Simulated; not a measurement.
System: GdS, space group Fm-3m.

```xyz
4
Lattice="0.0000 2.7956 2.7956 2.7956 0.0000 2.7956 5.5912 5.5912 0.0000" Properties=species:S:1:pos:R:3 pbc="T T T"
Gd    0.0000    0.0000    0.0000
Gd    2.7956    2.7956    0.0000
S     2.7956    2.7956    2.7956
S     5.5912    5.5912    2.7956
```

Computed with an electronic-structure code: PBEsol with U = 4.8 eV on Gd f; plane-wave spin-polarised DFT, collinear, default PAW files, self-consistent single point. Settings: cutoff 420 eV, 8×8×4 k-mesh, Fermi-Dirac occupations, smearing width 0.02 eV, search for lower states off, initial order antiferro q=(0,0,1/2) +-, supercell matrix ([1, 0, 0], [0, 1, 0], [0, 0, 2]), start orbitals atoms, starting moments 7 -7 0 0 μB. Functional: PBEsol with U = 4.8 eV on Gd f. The cell is a computed entry of a database, at its computed volume; whether it is the phase that this substance takes at low temperature was not checked, so the results belong to this structure alone. The program's own search for lower states was off in the run that this rests on. The 4f shell is half filled, so it carries no orbital moment to first order.

Give the site moment at this level of theory.

By Hund's rule a half-filled 4f shell holds seven parallel spins, so Gd carries about 7 μB. Opposed moments of equal size cancel, so the cell has no net moment. Symmetry leaves 2 kinds of site among the 4 atoms, and equivalent atoms carry values of equal size. Of the site moment by atom, the largest in size is 7.05 μB, on Gd1.

Site moment by atom:

| atom | site moment (μB) |
| --- | --- |
| Gd1 | 7.05 |
| Gd2 | -7.05 |
| S3 | 0.00 |
| S4 | 0.00 |

The run (SCF, PBEsol+U, spin-polarised, GdS, 4 atoms, k-mesh 8×8×4, cutoff 420 eV) took 8.3 s on 2 threads of Arm Neoverse V1, shared host.

[Logs and program files are shortened in this print: banners, set-up blocks, solver, clock and traceback lines can be left out without a mark of their own.]

[Logs are printed without paths, hosts, clocks, repeated set-up lines and the standing remarks that a program may print on its own settings, such as how far it seeks lower states.]

[Hosts, paths, dates, database ids (printed as entryN), source tags and the programs' standing remarks are cut or masked in the printed files.]

[Where a cell is said to come from a database of computed structures, the database is the Materials Project.]
